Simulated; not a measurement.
# What CeAg (Pm-3m) distorts into

Which phase does CeAg (Pm-3m) fall into along its unstable mode, and how much energy does it gain?

Method: DFT PBEsol, scalar-relativistic, plane waves, PAW.

In doubt: a part-filled 4f shell, where there is one, can sit in one of many states, so energies may not be the lowest and differences between runs may mislead; derivatives with an open 4f shell can jump between states, which bears on forces and vibrations.

## (1) Starting point

Symmetry: Pm-3m, No. 221, cubic system. The conventional cell has a = 3.653 Å, b = 3.653 Å, c = 3.653 Å, α = 90.00°, β = 90.00°, γ = 90.00°. Nearest to Ce lie 8 Ag at 3.16 Å. Ag has 8 Ce at 3.16 Å nearest. Farther neighbours are not listed.

## (2) The dispersion

The cell comes from relaxations at this level that are not shown. Stability and thermal properties need the whole zone. Linear response on a 4×4×4 q mesh gives force constants as far as a supercell of that size would.

input.yaml

```yaml
crystal:
  lattice:
    - [3.6533761017, 0.0, 0.0]
    - [0.0, 3.6533761017, 0.0]
    - [0.0, 0.0, 3.6533761017]
  atoms:
    - { symbol: Ce, position: [0.5, 0.5, 0.5], spin: 0.93 }
    - { symbol: Ag, position: [0.0, 0.0, 0.0] }
kpoints:
  mp_grid: { grid: [12, 12, 12] }
hamiltonian:
  xc: pbesol
scf:
  occupations: { method: gaussian, width: 0.15 }
output:
  eigenvalues: true
  populations: true
magnetization:
  spin_polarized: true
phonons:
  method: dfpt
  qmesh: [4, 4, 4]
  temperatures: { t_max: 1000, t_step: 50 }
  qpath:
    path:
      - [[0.0, 0.0, 0.0], [0.0, 0.5, 0.0], [0.5, 0.5, 0.0], [0.0, 0.0, 0.0], [0.5, 0.5, 0.5], [0.0, 0.5, 0.0]]
      - [[0.5, 0.5, 0.5], [0.5, 0.5, 0.0]]
    npoints: 10
```

Started as:

```bash
$ dft run input.yaml --threads 8 --pin off --max-ram 14336MiB --backend cpu --events-out ev --progress --plain --runs-dir out
```

Numbers of over 12 decimals in the logs are rounded to 6 here.

Output:

```text
Warning: where an SCF of this run starts from atoms to list the orders of its open shells, Ce (site 0, from 0) starts with 0.97 μB on its 4f shell, in the place of the 0.93 μB that the deck gives it: an open f shell starts with all that it can hold by Hund's first rule. To start from spheres of the given moment, type scf.initial_density.shell_occupations: []
Ce: projections on atomic orbitals take those of the free atom [Kr 4d10] 4f1 5s2 5p6 5d1 6s2, of charge +0.00 (hamiltonian.pseudopotentials.projection_atoms); the dataset's partial waves leave at most 1.4e-5 of an orbital's norm unspanned inside its sphere
band count auto-derived: 26 (N_el = 31.0; filled up to band 16; 20 by the electrons, moments and atoms)
Engine: dft, aarch64-unknown-linux-gnu
Pseudopotentials: kind: paw
Pseudopotential: Ce, paw, valence charge 12, recommended cutoff 420 eV (normal), Ce.paw
Pseudopotential: Ag, paw, valence charge 19, recommended cutoff 420 eV (normal), Ag.paw
Functional definition: PBEsol
  exchange = pbesol_x
  correlation = pbesol_c
Crystal: 2 atoms, lattice volume = 48.762 Å³
Basis set: ecut = 420 eV, 949 PW (Γ), exchange–correlation on 50×50×50 points (8 copies of the dense FFT grid, shifted against one another)
Bands: 26, of which v1, the nominal top of the filled ones, is band 16 counted from 1 (15 counted from 0)
Symmetry: 48 space group operations
Space group: Pm-3m (ITA 221), of the structure as read, at distance tolerance 3.7e-5 Å
Magnetic group: BNS 221.92 (UNI 1594), of the structure as read, at distance tolerance 3.7e-5 Å
k-points: 84 of 1728
Non-local potential: Ce, projectors of the file, l = 0: 3, l = 1: 2, l = 2: 2, l = 3: 3
Non-local potential: Ag, projectors of the file, l = 0: 3, l = 1: 2, l = 2: 2, l = 3: 1
PAW form: soft (Blöchl's): semilocal exchange-correlation on the pseudo side does not see the compensation charge
PAW frozen core: Ce, regenerated for the run's functional, and the local potential with it (the file was generated under x = pbe(κ = 0.804, μ = 0.219515), c = pbe(β = 0.066725))
PAW frozen core: Ag, regenerated for the run's functional, and the local potential with it (the file was generated under x = pbe(κ = 0.804, μ = 0.219515), c = pbe(β = 0.066725))
PAW one-centre angular grid: Ce, 590 points (default); XC on 64 Gauss nodes
PAW one-centre angular grid: Ag, 590 points (default); XC on 64 Gauss nodes
Initial density: superposition of atomic densities (chi_scale 0.1, normalization cell, long waves kept (reshape's long-wave potential 0.00 eV rms))
Starting moments: Σ|m| = 0.93 μB on 1 of 2 sites
Initial wavefunctions: pseudopotential atomic-orbital guess
Functional: x = pbesol(κ = 0.804, μ = 0.123457), c = pbesol(β = 0.046)
SCF 1 converged in 13 iterations: F = -14007.059772 eV  dr2 = 1.06e-8
  greatest PAW one-centre occupation: 1.001 electrons in one spin orbital (limit 2), on the Ag atom at site 1 (counted from 0), in its partial waves of l = 0
a single point of the input's cell can leave the moments in the input for a lower state (scf.lower_state_search): this run first made a single point of its cell. This run's own SCFs start from the density of the state that the single point found, with the moments in the input. The single point stayed on the moments in the input.
Initial density: read from a saved state, or passed on in memory by an earlier SCF of this step, an earlier step, the calling program or the single point that the run made first
Stability of the state it starts from, as read at its close in the collinear treatment: not read negative (Ritz values of 1 − χ₀K, real part plus size of imaginary part, from 0.57 to 0.63, by its mixing steps under the symmetry group of the SCF that read it); its run was given moments
Starting moments: Σ|m| = 0.93 μB on 1 of 2 sites; this step starts from the density that it was given
iter 1 solved again at ethr=5.33e-10 eV; its pass at ethr=3.10e-3 eV (dr2=1.65e-7 eV) is discarded
SCF iter   1: F=—  HF=-14007.059772 eV  |F-HF|=—  |Δ(HF+E_count)|=         —  Δρ=4.82e-7 (↑3.86e-7 ↓4.82e-7)  dr2=2.13e-10  dr2_m=2.77e-11  M=1.012 μB ∫|m|=1.016 μB  β_m=0.65  ethr=5.33e-10  ⟨swp⟩=5.2  Hψ=35795  notcnv=0
preconditioner: auto → Kerker (q_TF=auto, 2.530 Å⁻¹)  [metal: Δε(μ)=0.001 eV  Ē_g=9.146 eV  σ=0.150 eV  W_gap=0.01  n_scr=18 (ndim 8)  ℏωp=24.4 eV  f_vac=0.004  D(μ)=7.96/eV (n_scr^D=122)]
spin=Collinear: Kerker preconditioning applied to the charge; magnetization (m = ρ↑ − ρ↓) channel mixes plain (no charge-response kernel on spin).
SCF iter   2: F=—  HF=-14007.059772 eV  |F-HF|=—  |Δ(HF+E_count)|=   1.48e-7  Δρ=1.68e-7 (↑1.68e-7 ↓1.56e-7)  dr2=5.10e-11  dr2_m=1.85e-12  M=1.012 μB ∫|m|=1.016 μB  β_m=0.51  ethr=1.00e-12  ⟨swp⟩=2.7  Hψ=7519  notcnv=0
SCF iter   3: F=—  HF=-14007.059772 eV  |F-HF|=—  |Δ(HF+E_count)|=  1.09e-11  Δρ=1.38e-7 (↑1.38e-7 ↓9.14e-8)  dr2=2.20e-11  dr2_m=1.33e-12  M=1.012 μB ∫|m|=1.016 μB  β_m=0.75  ethr=1.00e-12  ⟨swp⟩=1.0  Hψ=4368  notcnv=0
SCF iter   4: F=—  HF=-14007.059772 eV  |F-HF|=—  |Δ(HF+E_count)|=  2.36e-11  Δρ=5.01e-8 (↑5.01e-8 ↓3.28e-8)  dr2=2.50e-12  dr2_m=1.61e-13  M=1.012 μB ∫|m|=1.016 μB  β_m=0.82  ethr=1.00e-12  ⟨swp⟩=1.1  Hψ=4394  notcnv=0
SCF iter   5: F=-14007.059772 eV  HF=-14007.059772 eV  |F-HF|=5.46e-12  |Δ(HF+E_count)|=  5.46e-12  Δρ=1.01e-7 (↑1.01e-7 ↓1.32e-8)  dr2=5.89e-12  dr2_m=9.60e-13  M=1.012 μB ∫|m|=1.016 μB  ethr=1.00e-12  ⟨swp⟩=4.4  Hψ=17186  notcnv=0
SCF 2 converged in 5 iterations: F = -14007.059772 eV  dr2 = 5.89e-12
iter 1 solved again at ethr=1.72e-9 eV; its pass at ethr=3.10e-3 eV (dr2=5.34e-7 eV) is discarded
SCF iter   1: F=—  HF=-14007.059772 eV  |F-HF|=—  |Δ(HF+E_count)|=         —  Δρ=3.42e-7 (↑3.42e-7 ↓8.69e-8)  dr2=8.99e-11  dr2_m=7.42e-12  M=1.012 μB ∫|m|=1.016 μB  β_m=0.30  ethr=1.72e-9  ⟨swp⟩=4.8  Hψ=33965  notcnv=0
spin=Collinear: Kerker preconditioning applied to the charge; magnetization (m = ρ↑ − ρ↓) channel mixes plain (no charge-response kernel on spin).
SCF iter   2: F=—  HF=-14007.059772 eV  |F-HF|=—  |Δ(HF+E_count)|=   1.57e-7  Δρ=7.63e-7 (↑7.63e-7 ↓8.00e-8)  dr2=3.28e-10  dr2_m=5.68e-11  M=1.012 μB ∫|m|=1.016 μB  β_m=0.30  ethr=1.00e-12  ⟨swp⟩=3.0  Hψ=8405  notcnv=0
SCF iter   3: F=—  HF=-14007.059772 eV  |F-HF|=—  |Δ(HF+E_count)|=  1.82e-11  Δρ=2.31e-7 (↑2.31e-7 ↓3.01e-8)  dr2=3.14e-11  dr2_m=4.89e-12  M=1.012 μB ∫|m|=1.016 μB  β_m=0.65  ethr=1.00e-12  ⟨swp⟩=1.0  Hψ=4368  notcnv=0
SCF iter   4: F=-14007.059772 eV  HF=-14007.059772 eV  |F-HF|=0.00e0  |Δ(HF+E_count)|=    0.00e0  Δρ=3.21e-8 (↑3.21e-8 ↓1.00e-8)  dr2=8.69e-13  dr2_m=6.21e-14  M=1.012 μB ∫|m|=1.016 μB  ethr=1.00e-12  ⟨swp⟩=2.2  Hψ=10407  notcnv=0
SCF 3 converged in 4 iterations: F = -14007.059772 eV  dr2 = 8.69e-13
phonons: the bands overlap, so this run is a metal and interpolates without the dipole-dipole term. If the crystal is really an insulator or semiconductor, its LO-TO splitting is missing
NSCF: frozen V_eff on 84 k-points
NSCF: frozen V_eff on 196 k-points
DFPT response loops at q = (0, 0, 0) (fractional): preconditioner auto → Kerker (q_TF=auto, 2.530 Å⁻¹) (partly filled bands, converged f_vac=0.004); β = 1.00, the filter's whole step (`scf.mixing.beta` (0.30) is not read by the response loops under this deck's `scf.mixing.preconditioner`; to damp them name `kerker` or `kerker_dos`, under which they read `scf.mixing.beta`, and type it under 1.00, their step now; both keys bind the ground state too); Broyden in place of MSR1
NSCF: frozen V_eff on 1176 k-points
DFPT response loops at q = (0, 0, 0.25) (fractional): mixed as the last ones told, above
NSCF: frozen V_eff on 686 k-points
DFPT response loops at q = (0, 0, -0.5) (fractional): mixed as the last ones told, above
NSCF: frozen V_eff on 2016 k-points
DFPT response loops at q = (0, 0.25, 0.25) (fractional): mixed as the last ones told, above
NSCF: frozen V_eff on 1176 k-points
DFPT response loops at q = (0, 0.25, -0.5) (fractional): mixed as the last ones told, above
NSCF: frozen V_eff on 686 k-points
DFPT response loops at q = (0, -0.5, -0.5) (fractional): mixed as the last ones told, above
NSCF: frozen V_eff on 1872 k-points
DFPT response loops at q = (0.25, 0.25, 0.25) (fractional): mixed as the last ones told, above
NSCF: frozen V_eff on 2016 k-points
DFPT response loops at q = (0.25, 0.25, -0.5) (fractional): mixed as the last ones told, above
NSCF: frozen V_eff on 1176 k-points
DFPT response loops at q = (0.25, -0.5, -0.5) (fractional): mixed as the last ones told, above
NSCF: frozen V_eff on 392 k-points
DFPT response loops at q = (-0.5, -0.5, -0.5) (fractional): mixed as the last ones told, above
SCF converged after 5 iterations
Magnetization: 1.0125 μB (16.0062 up, 14.9938 down)
Absolute magnetization: 1.0185 μB (∫|ρ↑−ρ↓|, with the PAW one-centre terms)
Spin contamination: 0.0092 ħ² per cell (⟨S²⟩ above its minimum at these occupations)
Per-site moments (μB) at R_I (Å): [(0.844463, 1.305116), (0.015633, 1.305116)]
Free energy (F): -14007.059772 eV
Harris-Foulkes:  -14007.059772 eV  (|F-HF|=5.46e-12)
Internal energy: -14006.970206 eV  (E = F + TS)
E sigma→0 (E₀):  -14007.014989 eV
Entropy (-TS):   -0.089566 eV (-44.783 meV/atom)
Fermi energy:    14.934098 eV
--- Per-component energies (eV) ---
  E_band       = -289.116262
  E_kinetic    = 896.533982
  E_local      = -3178.359939  (includes V_loc(G=0)·N_el)
  E_nonlocal   = 44.224956
  E_hartree    = 1403.063457
  E_xc         = -404.803957
  E_vxc        = -480.763946  (∫ρ·V_xc dr)
  E_paw        = -9223.782196  (= ΣΔE_a)
  E_vpaw       = -376.878513  (= ΣTr[D̂ρ^β])
  E_aug_tail   = 0.000282  (compensation charges beyond the density's cutoff)
  E_ewald      = -3544.395826
  E_core_change = 0.549035  (= ΣΔE_core)
  E_smearing   = -0.089566  (= −TS)
  E_closure    = -0.000000  (closes the sum)
  Σ components = -14007.059772   (vs F -14007.059772, Δ=0.00e0)
--- Band table (eV; the first three rows and the last of 168) ---
  k-point 0 ↑: bands = [... 12 lower, 10.1317, 10.1317, 15.0233, 15.0233, 15.1090, 15.1090, 15.1090, 15.1105, ... 6 higher]
  k-point 1 ↑: bands = [... 12 lower, 10.1291, 10.1354, 14.9863, 15.0090, 15.1162, 15.1162, 15.1197, 15.1199, ... 6 higher]
  k-point 2 ↑: bands = [... 12 lower, 10.1230, 10.1456, 14.8990, 14.9867, 15.1297, 15.1384, 15.1384, 15.1458, ... 6 higher]
  k-point 83 ↓: bands = [... 12 lower, 10.6113, 13.1370, 13.1370, 13.1370, 14.6502, 15.6657, 15.6657, 15.6657, ... 6 higher]
--- Phonons (Γ-DFPT): 2 representative perturbations + reference (Σ response iterations 6) ---
  ASR residual: 1.186e-4 → 0.000e0 eV/Å²; symmetrization residual: 1.232e-5 eV/Å²
  ASR residual per site (eV/Å²): 6.99e-5 1.19e-4
  Γ frequencies (cm⁻¹): 0.00 0.00 0.00 110.19 110.19 110.19
--- Phonons (arbitrary-q DFPT): 10 irreducible q on the 4×4×4 mesh ---
  q = [0.0000, 0.0000, 0.0000] (star 1, of the zone-centre solve; hermiticity 9.06e-6, symmetrization 1.02e-11): -0.00 -0.00 0.00 110.19 110.19 110.19
  q = [0.0000, 0.0000, 0.2500] (star 6, 4 solved perturbations in 1848 linear systems a pass and spin channel, the states on 588 of 1728 k-point pairs; hermiticity 7.78e-6, symmetrization 2.80e-12): 39.15 39.15 53.07 98.60 103.09 103.09
  q = [0.0000, 0.0000, -0.5000] (star 3, 4 solved perturbations in 1078 linear systems a pass and spin channel, the states on 343 of 1728 k-point pairs; hermiticity 2.05e-13, symmetrization 5.13e-13): 70.11 70.11 75.39 84.62 84.62 93.37
  q = [0.0000, 0.2500, 0.2500] (star 12, 4 solved perturbations in 3108 linear systems a pass and spin channel, the states on 1008 of 1728 k-point pairs; hermiticity 1.09e-5, symmetrization 2.12e-12): -29.32 52.07 65.19 88.38 96.58 112.16
  q = [0.0000, 0.2500, -0.5000] (star 12, 6 solved perturbations on 588 of 1728 k-point pairs; hermiticity 1.22e-5, symmetrization 1.78e-13): -33.37 33.50 67.63 84.31 105.62 112.47
  q = [0.0000, -0.5000, -0.5000] (star 3, 4 solved perturbations in 1078 linear systems a pass and spin channel, the states on 343 of 1728 k-point pairs; hermiticity 1.69e-5, symmetrization 1.90e-13): -51.10 -51.10 66.58 83.39 117.19 117.19
  q = [0.2500, 0.2500, 0.2500] (star 8, 2 solved perturbations on 936 of 1728 k-point pairs; hermiticity 8.23e-6, symmetrization 7.78e-12): 29.80 29.80 40.79 99.98 103.55 103.55
  q = [0.2500, 0.2500, -0.5000] (star 12, 4 solved perturbations in 3108 linear systems a pass and spin channel, the states on 1008 of 1728 k-point pairs; hermiticity 8.21e-6, symmetrization 2.99e-12): -25.21 34.30 66.85 82.44 103.20 110.86
  q = [0.2500, -0.5000, -0.5000] (star 6, 4 solved perturbations in 1848 linear systems a pass and spin channel, the states on 588 of 1728 k-point pairs; hermiticity 1.85e-5, symmetrization 3.42e-13): 14.55 14.55 61.06 82.22 109.27 109.27
  q = [-0.5000, -0.5000, -0.5000] (star 1, 2 solved perturbations on 196 of 1728 k-point pairs; hermiticity 1.48e-13, symmetrization 7.58e-12): 73.98 73.98 73.98 89.29 89.29 89.29
  sum rule: each row above includes the acoustic sum rule's correction from the zone centre's row sums; it moved no ω² by more than (0.55 cm⁻¹)²
  mesh force constants: q→R imaginary residual 4.91e-18; ASR residual 1.186e-4 → 0.000e0 eV/Å²; symmetrization residual 1.332e-15 eV/Å²
  interpolated dispersion: 62 rows × 6 modes
  density of states and harmonic sums: on the 20×20×20 q-mesh, interpolated from the force constants of a 4×4×4 supercell (no non-analytic term)
  largest difference from the sums on the solved wave vectors: F 1.32e-2 eV, S 1.94e-5 and C_V 6.20e-6 eV/K
  zero-point energy: 0.025217 eV/cell   skipped modes (ω ≤ 0): 207, of them read as no rigid motion or as one in doubt: 204 (7.748e-1 modes/cell left out, lowest -51.10 cm⁻¹)   left out of the sums: 1.29e-1 of the cell's modes: C_V's classical limit lies that fraction below 3 k_B per atom; for a crystal, a wire or a layer, F and S can be off by more, and a phonons.interpolated_qmesh denser along its periods is the remedy for the sampling
--- Löwdin populations: 2 sites ---
  site symbol       q [e]    m [muB]
     0     Ce     12.3417     1.0080
     1     Ag     18.5362    -0.0053
  spilling = 0.003937 (of n_electrons = 31.000000)
```

It took 9.2 min on 8 threads of Arm Neoverse V2, shared host; peak memory 5.6 GiB; 70 min of CPU time.

Numbers from this step:

- magnetization: 1.012 μB
- absolute magnetization: 1.018 μB
- site moments: 0.8445, 0.01563 μB
- volume per atom: 24.38 Å³
- gap on the k-mesh: 0 eV
- sum-rule residual before enforcement: 1.19e-4 eV/Å²
- lowest frequency on the path: -51.10 cm⁻¹
- point group: m-3m
- highest frequency on the path or at a solved wavevector: 117.2 cm⁻¹
- highest optical mode at the zone centre (no LO-TO term): 110.2 cm⁻¹
- lowest optical zone-centre mode: 110.2 cm⁻¹
- lowest mode on the q mesh (acoustic modes at Γ apart): -51.1 cm⁻¹

Frequencies (cm⁻¹) solved at each irreducible wavevector; negative means imaginary. Frequencies by wavevector, by row:

| q in reciprocal lattice units | star | mode 1 | mode 2 | mode 3 | mode 4 | mode 5 | mode 6 |
| --- | --- | --- | --- | --- | --- | --- | --- |
| 0 0 0 | 1 | 0 | 0 | 0 | 110.2 | 110.2 | 110.2 |
| 0 0 0.25 | 6 | 39.1 | 39.1 | 53.1 | 98.6 | 103.1 | 103.1 |
| 0 0 -0.5 | 3 | 70.1 | 70.1 | 75.4 | 84.6 | 84.6 | 93.4 |
| 0 0.25 0.25 | 12 | -29.3 | 52.1 | 65.2 | 88.4 | 96.6 | 112.2 |
| 0 0.25 -0.5 | 12 | -33.4 | 33.5 | 67.6 | 84.3 | 105.6 | 112.5 |
| 0 -0.5 -0.5 | 3 | -51.1 | -51.1 | 66.6 | 83.4 | 117.2 | 117.2 |
| 0.25 0.25 0.25 | 8 | 29.8 | 29.8 | 40.8 | 100 | 103.5 | 103.5 |
| 0.25 0.25 -0.5 | 12 | -25.2 | 34.3 | 66.8 | 82.4 | 103.2 | 110.9 |
| 0.25 -0.5 -0.5 | 6 | 14.6 | 14.6 | 61.1 | 82.2 | 109.3 | 109.3 |
| -0.5 -0.5 -0.5 | 1 | 74 | 74 | 74 | 89.3 | 89.3 | 89.3 |

Interpolated from a 4×4×4 q mesh. The phonon branches at the labelled points (cm⁻¹):

| point | branch 1 | branch 2 | branch 3 | branch 4 | branch 5 | branch 6 |
| --- | --- | --- | --- | --- | --- | --- |
| Γ | 0 | 0 | 0 | 110 | 110 | 110 |
| halfway | 39 | 39 | 53 | 99 | 103 | 103 |
| X | 70 | 70 | 75 | 85 | 85 | 93 |
| halfway | -33 | 34 | 68 | 84 | 106 | 112 |
| M | -51 | -51 | 67 | 83 | 117 | 117 |
| halfway | -29 | 52 | 65 | 88 | 97 | 112 |
| Γ | 0 | 0 | 0 | 110 | 110 | 110 |
| halfway | 30 | 30 | 41 | 100 | 104 | 104 |
| R | 74 | 74 | 74 | 89 | 89 | 89 |
| halfway | -25 | 34 | 67 | 82 | 103 | 111 |
| X | 70 | 70 | 75 | 85 | 85 | 93 |
| jump to R | 74 | 74 | 74 | 89 | 89 | 89 |
| halfway | 14 | 14 | 61 | 82 | 109 | 109 |
| M | -51 | -51 | 67 | 83 | 117 | 117 |

The phonon branches as a text plot (rows in cm⁻¹):

```
    114 |           ************                    **        ***
    107 |***      ***     *    *************      *** **    **
    100 |   **   * *       ****     *   *****    *** ** *  *
     93 |    **** *        **  *       *    *****      * **
     86 |      ************  **      **         *   *******  ****
     79 |       **                               ***    ** **
     72 |     ******          *      **      **** **   *****
     65 |    * * ** *******  *         *    **  *   ****    *  **
     58 |     *            **  *                 *      *    **
     51 |   *      *         *      *      *     *    *    *
     44 |    *             ** *         *   *     *  *
     37 |   *                  **        **        **  *    *
     30 |  *      *                     *         *
     23 | **                    ** *   * ***
     16 | *                          **               *      *
      9 |*                *      * **
      1 |                         *
     -6 |                        *
    -13 |          **           *                  *
    -20 |                     **
    -27 |                    *                      **
    -34 |            *     **
    -41 |           * *  **                                   *
    -48 |            *****                                     **
         Γ      X      M          Γ            R        X|R     M
```

Symmetry leaves 10 wavevectors to solve. The lowest mode among them, the acoustic zeros apart, lies at q = (0, -0.5, -0.5) and is imaginary, 51.1i cm⁻¹, so the energy falls along it.

(Part 1 of 3 ends here.)

[Logs are printed without paths, hosts, clocks, repeated set-up lines and the standing remarks that a program may print on its own settings, such as how far it seeks lower states.]

[Hosts, paths, dates, database ids (printed as entryN), source tags and the programs' standing remarks are cut or masked in the printed files.]
